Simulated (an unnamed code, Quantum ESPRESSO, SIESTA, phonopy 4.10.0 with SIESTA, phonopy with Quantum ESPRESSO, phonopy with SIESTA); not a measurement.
# ScF3 (Pm-3m): zone-centre modes from displaced atoms, part 2 of 2

Aim: the zone-centre modes of ScF3 (Pm-3m) from the forces on displaced atoms, in more than one program.

Quantum ESPRESSO 7.5; DFT LDA, plane waves, GBRV ultrasoft pseudopotentials (first level; the others are named where they enter).

So far, highest optical zone-centre mode (no LO-TO term) (cm⁻¹): step 5 (from forces to phonons, Quantum ESPRESSO LDA (own cell)) 492.

**7. Displaced cells, SIESTA LDA TZP (own cell)**

Level of this step: DFT LDA, numerical atomic orbitals (TZP), PseudoDojo norm-conserving pseudopotentials converted to PSML (SIESTA).

forces.py

```python
import os
import numpy as np
from ase.io import read, write
from ase.units import Rydberg
from ase.calculators.siesta import Siesta
from ase.calculators.siesta.parameters import Species
from glob import glob

def calculator(label):
    return Siesta(label='siesta', directory=label, command='mpirun -n 4 siesta < PREFIX.fdf > PREFIX.out', xc='PW92', basis_set='TZP',
                  energy_shift=0.01 * Rydberg, mesh_cutoff=800 * Rydberg, spin='non-polarized', pseudo_path=os.path.abspath('pseudo'), symlink_pseudos=True,
                  species=[Species(symbol=e, basis_set='TZP', pseudopotential=e + '.psml') for e in ['Sc', 'F']],
                  fdf_arguments={'kgrid.MonkhorstPack': ['6 0 0 0.0', '0 6 0 0.0', '0 0 6 0.0'], 'SCF.DM.Tolerance': 1e-6, 'MaxSCFIterations': 200, 'SCF.MustConverge': True,
                                 'ElectronicTemperature': '0.01 eV', 'SCF.Mixer.Weight': 0.2, 'SCF.Mixer.History': 8, 'Diag.ParallelOverK': True,
                                 'Grid.CellSampling': ['0.5 0.5 0.0', '0.5 0.0 0.5', '0.0 0.5 0.5']})

forces = []
for name in sorted(glob('POSCAR-*')):
    atoms = read(name, format='vasp')
    atoms.calc = calculator(name.replace('POSCAR', 'disp'))
    forces.append(atoms.get_forces())
    print(name, 'energy', round(atoms.get_potential_energy(), 6), 'eV  largest force', round(float(abs(forces[-1]).max()), 5), 'eV/A', flush=True)
np.save('forces.npy', np.array(forces))
```

POSCAR

```
Sc F 
 1.0000000000000000
     3.9265055999999987    0.0000000000000000    0.0000000000000000
     0.0000000000000000    3.9265055999999987    0.0000000000000000
     0.0000000000000000    0.0000000000000000    3.9265055999999987
 Sc  F  
   1   3
Direct
  0.0000000000000000  0.0000000000000000  0.0000000000000000
  0.5000000000000000  0.0000000000000000  0.0000000000000000
  0.0000000000000000  0.5000000000000000  0.0000000000000000
  0.0000000000000000  0.0000000000000000  0.5000000000000000
```

displace.py

```python
import phonopy
from phonopy.interface.calculator import read_crystal_structure, write_supercells_with_displacements

cell, info = read_crystal_structure('POSCAR', interface_mode='vasp')
ph = phonopy.Phonopy(cell, supercell_matrix=[1, 1, 1], primitive_matrix='P')
ph.generate_displacements(distance=0.02)
write_supercells_with_displacements('vasp', ph.supercell, ph.supercells_with_displacements)
ph.save('phonopy_disp.yaml')
print(len(ph.supercells_with_displacements), 'displaced supercells of', len(ph.supercell), 'atoms')
```

The run is started by

```sh
$ python displace.py
$ python forces.py
```

Log:

```text
POSCAR-001 energy -3329.313116 eV  largest force 0.23976 eV/A
POSCAR-002 energy -3329.313771 eV  largest force 0.21888 eV/A
```

Worked out from the results:

```
net force left over, by displaced cell : 0.00293, 1.00e-4 eV/Å
```

The largest force components lie between 0.22 and 0.24 eV/Å.

**8. Force constants by phonopy, SIESTA LDA TZP (own cell)**

phonons.py

```python
import numpy as np
import phonopy

ph = phonopy.load('phonopy_disp.yaml', produce_fc=False, is_nac=False)
f = np.load('forces.npy')
ph.forces = f - f.mean(axis=1, keepdims=True)
ph.produce_force_constants()
ph.symmetrize_force_constants()
ph.run_qpoints([[0, 0, 0]])
print('THz', np.round(ph.qpoints.frequencies[0], 3))
ph.set_irreps([0, 0, 0], degeneracy_tolerance=0.05)
ph.show_irreps()
```

The run is started by

```sh
$ python phonons.py
```

Log:

```text
THz [ 0.     0.     0.     3.377  3.377  3.377  5.335  5.335  5.335 16.006
 16.006 16.006]

-------------------------------
  Irreducible representations
-------------------------------
q-point: [0. 0. 0.]
Point group: m-3m
Point group at q-point: m-3m

Original rotation matrices:

     1         2         3         4         5         6
 --------  --------  --------  --------  --------  --------
  1  0  0  -1  0  0   0 -1  0   0  1  0  -1  0  0   1  0  0
  0  1  0   0 -1  0   1  0  0  -1  0  0   0 -1  0   0  1  0
  0  0  1   0  0 -1   0  0  1   0  0 -1   0  0  1   0  0 -1

     7         8         9        10        11        12
 --------  --------  --------  --------  --------  --------
  0  1  0   0 -1  0   1  0  0  -1  0  0   0 -1  0   0  1  0
 -1  0  0   1  0  0   0 -1  0   0  1  0  -1  0  0   1  0  0
  0  0  1   0  0 -1   0  0 -1   0  0  1   0  0 -1   0  0  1

    13        14        15        16        17        18
 --------  --------  --------  --------  --------  --------
 -1  0  0   1  0  0   0  1  0   0 -1  0   0  0  1   0  0 -1
  0  1  0   0 -1  0   1  0  0  -1  0  0   1  0  0  -1  0  0
  0  0 -1   0  0  1   0  0 -1   0  0  1   0  1  0   0 -1  0

    19        20        21        22        23        24
 --------  --------  --------  --------  --------  --------
  0  0  1   0  0 -1   0  0  1   0  0 -1   0  0  1   0  0 -1
  0 -1  0   0  1  0  -1  0  0   1  0  0   0  1  0   0 -1  0
  1  0  0  -1  0  0   0 -1  0   0  1  0  -1  0  0   1  0  0

    25        26        27        28        29        30
 --------  --------  --------  --------  --------  --------
  0  0 -1   0  0  1   0  0 -1   0  0  1   0  0 -1   0  0  1
  1  0  0  -1  0  0   0 -1  0   0  1  0  -1  0  0   1  0  0
  0 -1  0   0  1  0  -1  0  0   1  0  0   0  1  0   0 -1  0

    31        32        33        34        35        36
 --------  --------  --------  --------  --------  --------
  0  0 -1   0  0  1   0  1  0   0 -1  0   1  0  0  -1  0  0
[...]
37        38        39        40        41        42
 --------  --------  --------  --------  --------  --------
[...]
43        44        45        46        47        48
 --------  --------  --------  --------  --------  --------
[...]
Transformation matrix:

 1.000  0.000  0.000
 0.000  1.000  0.000
 0.000  0.000  1.000

Rotation matrices after transformation matrix:

     E         i        C4        S4       C4^2       sgh
 --------  --------  --------  --------  --------  --------
[...]
C4        S4       C4^2       sgh       C2        sgd
 --------  --------  --------  --------  --------  --------
[...]
C4^2       sgh       C2        sgd       C3        S6
 --------  --------  --------  --------  --------  --------
[...]
C2        sgd       C3        S6        C4        S4
 --------  --------  --------  --------  --------  --------
[...]
C3        S6        C2        sgd       C3        S6
 --------  --------  --------  --------  --------  --------
[...]
C4        S4        C3        S6        C4        S4
 --------  --------  --------  --------  --------  --------
[...]
0  1  0   0 -1  0   0  0  1   0  0 -1   0  0  1   0  0 -1
  1  0  0  -1  0  0   1  0  0  -1  0  0   0 -1  0   0  1  0

    C3        S6        C2        sgd       C3        S6
 --------  --------  --------  --------  --------  --------
  0 -1  0   0  1  0  -1  0  0   1  0  0   0 -1  0   0  1  0
  0  0  1   0  0 -1   0  0  1   0  0 -1   0  0 -1   0  0  1
 -1  0  0   1  0  0   0  1  0   0 -1  0   1  0  0  -1  0  0

    C2        sgd       C3        S6        C4        S4
 --------  --------  --------  --------  --------  --------
 -1  0  0   1  0  0   0  1  0   0 -1  0   1  0  0  -1  0  0
  0  0 -1   0  0  1   0  0 -1   0  0  1   0  0 -1   0  0  1
  0 -1  0   0  1  0  -1  0  0   1  0  0   0  1  0   0 -1  0

Character table:

  1 (  -0.000): T1u
    ( 3,   0.0) ( 3, 180.0) ( 1,   0.0) ( 1, 180.0) ( 1, 180.0) ( 1,   0.0)
    ( 1,   0.0) ( 1, 180.0) ( 1, 180.0) ( 1,   0.0) ( 1, 180.0) ( 1,   0.0)
    ( 1, 180.0) ( 1,   0.0) ( 1, 180.0) ( 1,   0.0) ( 0,   0.0) ( 0,   0.0)
    ( 1, 180.0) ( 1,   0.0) ( 0,   0.0) ( 0,   0.0) ( 1,   0.0) ( 1, 180.0)
    ( 0,   0.0) ( 0,   0.0) ( 1, 180.0) ( 1,   0.0) ( 0,   0.0) ( 0,   0.0)
    ( 1,   0.0) ( 1, 180.0) ( 0,   0.0) ( 0,   0.0) ( 1,   0.0) ( 1, 180.0)
    ( 0,   0.0) ( 0,   0.0) ( 1, 180.0) ( 1,   0.0) ( 0,   0.0) ( 0,   0.0)
    ( 1, 180.0) ( 1,   0.0) ( 0,   0.0) ( 0,   0.0) ( 1,   0.0) ( 1, 180.0)

  4 (   3.377): T2u
    ( 3,   0.0) ( 3, 180.0) ( 1, 180.0) ( 1,   0.0) ( 1, 180.0) ( 1,   0.0)
    ( 1, 180.0) ( 1,   0.0) ( 1, 180.0) ( 1,   0.0) ( 1,   0.0) ( 1, 180.0)
    ( 1, 180.0) ( 1,   0.0) ( 1,   0.0) ( 1, 180.0) ( 0,   0.0) ( 0,   0.0)
    ( 1,   0.0) ( 1, 180.0) ( 0,   0.0) ( 0,   0.0) ( 1, 180.0) ( 1,   0.0)
    ( 0,   0.0) ( 0,   0.0) ( 1,   0.0) ( 1, 180.0) ( 0,   0.0) ( 0,   0.0)
    ( 1, 180.0) ( 1,   0.0) ( 0,   0.0) ( 0,   0.0) ( 1, 180.0) ( 1,   0.0)
    ( 0,   0.0) ( 0,   0.0) ( 1,   0.0) ( 1, 180.0) ( 0,   0.0) ( 0,   0.0)
    ( 1,   0.0) ( 1, 180.0) ( 0,   0.0) ( 0,   0.0) ( 1, 180.0) ( 1,   0.0)

  7 (   5.335): T1u
[...]
10 (  16.006): T1u
    ( 3,   0.0) ( 3, 180.0) ( 1,   0.0) ( 1, 180.0) ( 1, 180.0) ( 1,   0.0)
    ( 1,   0.0) ( 1, 180.0) ( 1, 180.0) ( 1,   0.0) ( 1, 180.0) ( 1,   0.0)
    ( 1, 180.0) ( 1,   0.0) ( 1, 180.0) ( 1,   0.0) ( 0,   0.0) ( 0,   0.0)
    ( 1, 180.0) ( 1,   0.0) ( 0,   0.0) ( 0,   0.0) ( 1,   0.0) ( 1, 180.0)
    ( 0,   0.0) ( 0,   0.0) ( 1, 180.0) ( 1,   0.0) ( 0,   0.0) ( 0,   0.0)
    ( 1,   0.0) ( 1, 180.0) ( 0,   0.0) ( 0,   0.0) ( 1,   0.0) ( 1, 180.0)
    ( 0,   0.0) ( 0,   0.0) ( 1, 180.0) ( 1,   0.0) ( 0,   0.0) ( 0,   0.0)
    ( 1, 180.0) ( 1,   0.0) ( 0,   0.0) ( 0,   0.0) ( 1,   0.0) ( 1, 180.0)
```

Worked out from the results:

* highest optical zone-centre mode (no LO-TO term): 533.9 cm⁻¹
* lowest optical zone-centre mode: 112.7 cm⁻¹

No LO-TO term; unit eigenvectors of the mass-weighted matrix. The modes at Γ (shares of kinetic energy by element, %):

| mode | frequency (cm⁻¹) | symmetry | Sc % | F % |
| --- | --- | --- | --- | --- |
| 1 | 0.0 | T1u | 44 | 56 |
| 2 | 0.0 | T1u | 44 | 56 |
| 3 | 0.0 | T1u | 44 | 56 |
| 4 | 112.7 | T2u | 0 | 100 |
| 5 | 112.7 | T2u | 0 | 100 |
| 6 | 112.7 | T2u | 0 | 100 |
| 7 | 177.9 | T1u | 35 | 65 |
| 8 | 177.9 | T1u | 35 | 65 |
| 9 | 177.9 | T1u | 35 | 65 |
| 10 | 533.9 | T1u | 21 | 79 |
| 11 | 533.9 | T1u | 21 | 79 |
| 12 | 533.9 | T1u | 21 | 79 |

Displacements in mode 6 (112.7 cm⁻¹), the largest set to 1:
```
Sc1  0.00  0.00  0.00
F2   0.00  0.65  1.00
F3  -0.53  0.00 -1.00
F4   0.53 -0.65  0.00
```

Displacements in mode 9 (177.9 cm⁻¹), the largest set to 1:
```
Sc1  0.69  0.00  0.02
F2   0.36  0.00 -0.03
F3  -1.00  0.00 -0.03
F4  -1.00  0.00  0.01
```

The highest optical mode goes from 492 cm⁻¹ in the first level to 534 cm⁻¹, in a cell 3.5 % smaller, which alone would push it that way.

**9. Side by side: Quantum ESPRESSO LDA GBRV ultrasoft 45 (own cell) and SIESTA LDA TZP (own cell)**

Both runs label their modes, so like is set beside like.

The SIESTA run has an energy shift of 0.01 Ry.

Worked out from the results:

| Property | Result |
| --- | --- |
| root-mean-square difference | 25.87 cm⁻¹ |
| largest difference | 41.76 cm⁻¹ |

Optical modes, paired by symmetry label. Frequencies side by side, by row:

| q (reciprocal lattice) | mode | Quantum ESPRESSO LDA GBRV ultrasoft 45 (own cell) (cm⁻¹) | SIESTA LDA TZP (own cell) (cm⁻¹) |
| --- | --- | --- | --- |
| 0 0 0 | 4 | 124.6 | 112.7 |
| 0 0 0 | 5 | 124.6 | 112.7 |
| 0 0 0 | 6 | 124.6 | 112.7 |
| 0 0 0 | 7 | 189 | 177.9 |
| 0 0 0 | 8 | 189 | 177.9 |
| 0 0 0 | 9 | 189 | 177.9 |
| 0 0 0 | 10 | 492.1 | 533.9 |
| 0 0 0 | 11 | 492.1 | 533.9 |
| 0 0 0 | 12 | 492.1 | 533.9 |

The largest difference on the solved modes is 41.8 cm⁻¹, 8.5 % of the first level's highest frequency, on a mode that goes from 492 to 534 cm⁻¹.

**10. Forces on displaced atoms, SIESTA LDA SZP**

Strictly confined atomic orbitals (SZP) keep the basis small; forces then carry an error of the basis and a ripple from the real-space grid.

This step: DFT LDA, numerical atomic orbitals (SZP), PseudoDojo norm-conserving pseudopotentials converted to PSML (SIESTA 5.4.2).

Changes to forces.py since step 7:

```diff
@@ -9,5 +9,5 @@
 def calculator(label):
-    return Siesta(label='siesta', directory=label, command='mpirun -n 4 siesta < PREFIX.fdf > PREFIX.out', xc='PW92', basis_set='TZP',
-                  energy_shift=0.01 * Rydberg, mesh_cutoff=800 * Rydberg, spin='non-polarized', pseudo_path=os.path.abspath('pseudo'), symlink_pseudos=True,
-                  species=[Species(symbol=e, basis_set='TZP', pseudopotential=e + '.psml') for e in ['Sc', 'F']],
+    return Siesta(label='siesta', directory=label, command='mpirun -n 4 siesta < PREFIX.fdf > PREFIX.out', xc='PW92', basis_set='SZP',
+                  energy_shift=0.005 * Rydberg, mesh_cutoff=800 * Rydberg, spin='non-polarized', pseudo_path=os.path.abspath('pseudo'), symlink_pseudos=True,
+                  species=[Species(symbol=e, basis_set='SZP', pseudopotential=e + '.psml') for e in ['Sc', 'F']],
                   fdf_arguments={'kgrid.MonkhorstPack': ['6 0 0 0.0', '0 6 0 0.0', '0 0 6 0.0'], 'SCF.DM.Tolerance': 1e-6, 'MaxSCFIterations': 200, 'SCF.MustConverge': True,
```

POSCAR

```
Sc F 
 1.0000000000000000
     3.9728857999999985    0.0000000000000000    0.0000000000000000
     0.0000000000000000    3.9728857999999985    0.0000000000000000
     0.0000000000000000    0.0000000000000000    3.9728857999999985
 Sc  F  
   1   3
Direct
  0.0000000000000000  0.0000000000000000  0.0000000000000000
  0.5000000000000000  0.0000000000000000  0.0000000000000000
  0.0000000000000000  0.5000000000000000  0.0000000000000000
  0.0000000000000000  0.0000000000000000  0.5000000000000000
```

displace.py is that of step 7.

The run is started by

```sh
$ python displace.py
$ python forces.py
```

Log:

```text
POSCAR-001 energy -3329.285761 eV  largest force 0.2134 eV/A
POSCAR-002 energy -3329.28635 eV  largest force 0.19934 eV/A
```

Hardware: 4 MPI ranks.

Numbers from this step:

- net force left over, by displaced cell: 7.10e-4, 1.70e-4 eV/Å

The largest force components lie between 0.20 and 0.21 eV/Å.

**11. From forces to phonons, SIESTA LDA SZP**

phonons.py is that of step 8.

The run is started by

```sh
$ python phonons.py
```

Log:

```text
THz [ 0.     0.     0.     3.862  3.862  3.862  5.748  5.748  5.748 15.193
 15.193 15.193]

-------------------------------
  Irreducible representations
-------------------------------
q-point: [0. 0. 0.]
Point group: m-3m
Point group at q-point: m-3m

Original rotation matrices:

     1         2         3         4         5         6
 --------  --------  --------  --------  --------  --------
  1  0  0  -1  0  0   0 -1  0   0  1  0  -1  0  0   1  0  0
  0  1  0   0 -1  0   1  0  0  -1  0  0   0 -1  0   0  1  0
  0  0  1   0  0 -1   0  0  1   0  0 -1   0  0  1   0  0 -1

     7         8         9        10        11        12
 --------  --------  --------  --------  --------  --------
[...]
13        14        15        16        17        18
 --------  --------  --------  --------  --------  --------
[...]
37        38        39        40        41        42
[...]
43        44        45        46        47        48
[...]
Transformation matrix:

 1.000  0.000  0.000
 0.000  1.000  0.000
 0.000  0.000  1.000
[...]
C4^2       sgh       C2        sgd       C3        S6
[...]
C2        sgd       C3        S6        C4        S4
[...]
C3        S6        C2        sgd       C3        S6
[...]
C4        S4        C3        S6        C4        S4
[...]
C3        S6        C2        sgd       C3        S6
 --------  --------  --------  --------  --------  --------
[...]
C2        sgd       C3        S6        C4        S4
 --------  --------  --------  --------  --------  --------
[...]
0  0 -1   0  0  1   0  0 -1   0  0  1   0  0 -1   0  0  1
  0 -1  0   0  1  0  -1  0  0   1  0  0   0  1  0   0 -1  0

Character table:

  1 (  -0.000): T1u
    ( 3,   0.0) ( 3, 180.0) ( 1,   0.0) ( 1, 180.0) ( 1, 180.0) ( 1,   0.0)
    ( 1,   0.0) ( 1, 180.0) ( 1, 180.0) ( 1,   0.0) ( 1, 180.0) ( 1,   0.0)
    ( 1, 180.0) ( 1,   0.0) ( 1, 180.0) ( 1,   0.0) ( 0,   0.0) ( 0,   0.0)
[...]
4 (   3.862): T2u
[...]
7 (   5.748): T1u
[...]
10 (  15.193): T1u
[...]
( 0,   0.0) ( 0,   0.0) ( 1, 180.0) ( 1,   0.0) ( 0,   0.0) ( 0,   0.0)
    ( 1, 180.0) ( 1,   0.0) ( 0,   0.0) ( 0,   0.0) ( 1,   0.0) ( 1, 180.0)
```

Worked out from the results:

* highest optical zone-centre mode (no LO-TO term): 506.8 cm⁻¹
* lowest optical zone-centre mode: 128.8 cm⁻¹

No LO-TO term; unit eigenvectors of the mass-weighted matrix. Modes at Γ, with each element's share of the kinetic energy:

| mode | frequency (cm⁻¹) | symmetry | Sc % | F % |
| --- | --- | --- | --- | --- |
| 1 | 0.0 | T1u | 44 | 56 |
| 2 | 0.0 | T1u | 44 | 56 |
| 3 | 0.0 | T1u | 44 | 56 |
| 4 | 128.8 | T2u | 0 | 100 |
| 5 | 128.8 | T2u | 0 | 100 |
| 6 | 128.8 | T2u | 0 | 100 |
| 7 | 191.7 | T1u | 36 | 64 |
| 8 | 191.7 | T1u | 36 | 64 |
| 9 | 191.7 | T1u | 36 | 64 |
| 10 | 506.8 | T1u | 20 | 80 |
| 11 | 506.8 | T1u | 20 | 80 |
| 12 | 506.8 | T1u | 20 | 80 |

The highest optical mode goes from 492 cm⁻¹ in the first level to 507 cm⁻¹ in the same cell.

**12. The two compared: Quantum ESPRESSO LDA GBRV ultrasoft 45 (own cell) and SIESTA LDA SZP**

The SIESTA run has an energy shift of 0.005 Ry.

Worked out from the results:

```yaml
root_mean_square_difference: 8.93 cm⁻¹
largest_difference: 14.62 cm⁻¹
```

Optical modes, paired by symmetry label. Frequencies side by side, by row:

| q (reciprocal lattice) | mode | Quantum ESPRESSO LDA GBRV ultrasoft 45 (own cell) (cm⁻¹) | SIESTA LDA SZP (cm⁻¹) |
| --- | --- | --- | --- |
| 0 0 0 | 4 | 124.6 | 128.8 |
| 0 0 0 | 5 | 124.6 | 128.8 |
| 0 0 0 | 6 | 124.6 | 128.8 |
| 0 0 0 | 7 | 189 | 191.7 |
| 0 0 0 | 8 | 189 | 191.7 |
| 0 0 0 | 9 | 189 | 191.7 |
| 0 0 0 | 10 | 492.1 | 506.8 |
| 0 0 0 | 11 | 492.1 | 506.8 |
| 0 0 0 | 12 | 492.1 | 506.8 |

The largest difference on the solved modes is 14.6 cm⁻¹, 3.0 % of the first level's highest frequency, on a mode that goes from 492 to 507 cm⁻¹.

**13. The ladder**

Results are set side by side.

Optical modes at the zone centre, no LO-TO term. Levels:

| level | volume (Å³/atom) | highest (cm⁻¹) | median (cm⁻¹) | lowest optical (cm⁻¹) | imaginary modes |
| --- | --- | --- | --- | --- | --- |
| Quantum ESPRESSO LDA GBRV ultrasoft 45 (own cell) | 15.68 | 492.1 | 189 | 124.6 | 0 |
| SIESTA LDA TZP (own cell) | 15.13 | 533.9 | 177.9 | 112.7 | 0 |
| SIESTA LDA SZP | 15.68 | 506.8 | 191.7 | 128.8 | 0 |

The highest mode spans 492.1 to 533.9 cm⁻¹ over the rows.

**14. What came out**

```yaml
space_group_after_relaxation: Pm-3m
highest_and_lowest_optical_mode_quantum_espresso_lda_gbrv_ultrasoft_45_own_cell: 492 and 125 cm⁻¹
highest_and_lowest_optical_mode_siesta_lda_tzp_own_cell: 534 and 113 cm⁻¹
highest_and_lowest_optical_mode_siesta_lda_szp: 507 and 129 cm⁻¹
highest_optical_zone_centre_mode_no_lo_to_term_first_level: 492.1 cm⁻¹
```

In words: With Quantum ESPRESSO LDA the optical modes of ScF3 at the zone centre run from 125 to 492 cm⁻¹, so it is stable at Γ. Without the LO-TO term the highest polar mode is the transverse one. In the first level's cell, SIESTA LDA SZP misses Quantum ESPRESSO LDA GBRV ultrasoft 45 by 1.8 % of its highest frequency (root mean square). Each in its own relaxed cell, SIESTA LDA TZP misses Quantum ESPRESSO LDA GBRV ultrasoft 45 by 5.3 % of its highest frequency (root mean square). SIESTA LDA TZP (own cell) and SIESTA LDA SZP stand 4.0 % apart by the same measure. No row of the table has an imaginary mode at the zone centre; other wavevectors were not solved. No LO-TO term was added to the displaced-cell results, so polar modes near Γ lack their splitting. These are harmonic frequencies at zero temperature: anharmonic shifts and linewidths and thermal expansion are left out. The unnamed code's run uses PAW files made for PBE under another functional.

[Host names and launcher messages were left out of these logs when they were recorded.]

[Logs are printed without paths, hosts, clocks, repeated set-up lines and the standing remarks that a program may print on its own settings, such as how far it seeks lower states.]

[Hosts, paths, dates, database ids (printed as entryN), source tags and the programs' standing remarks are cut or masked in the printed files.]
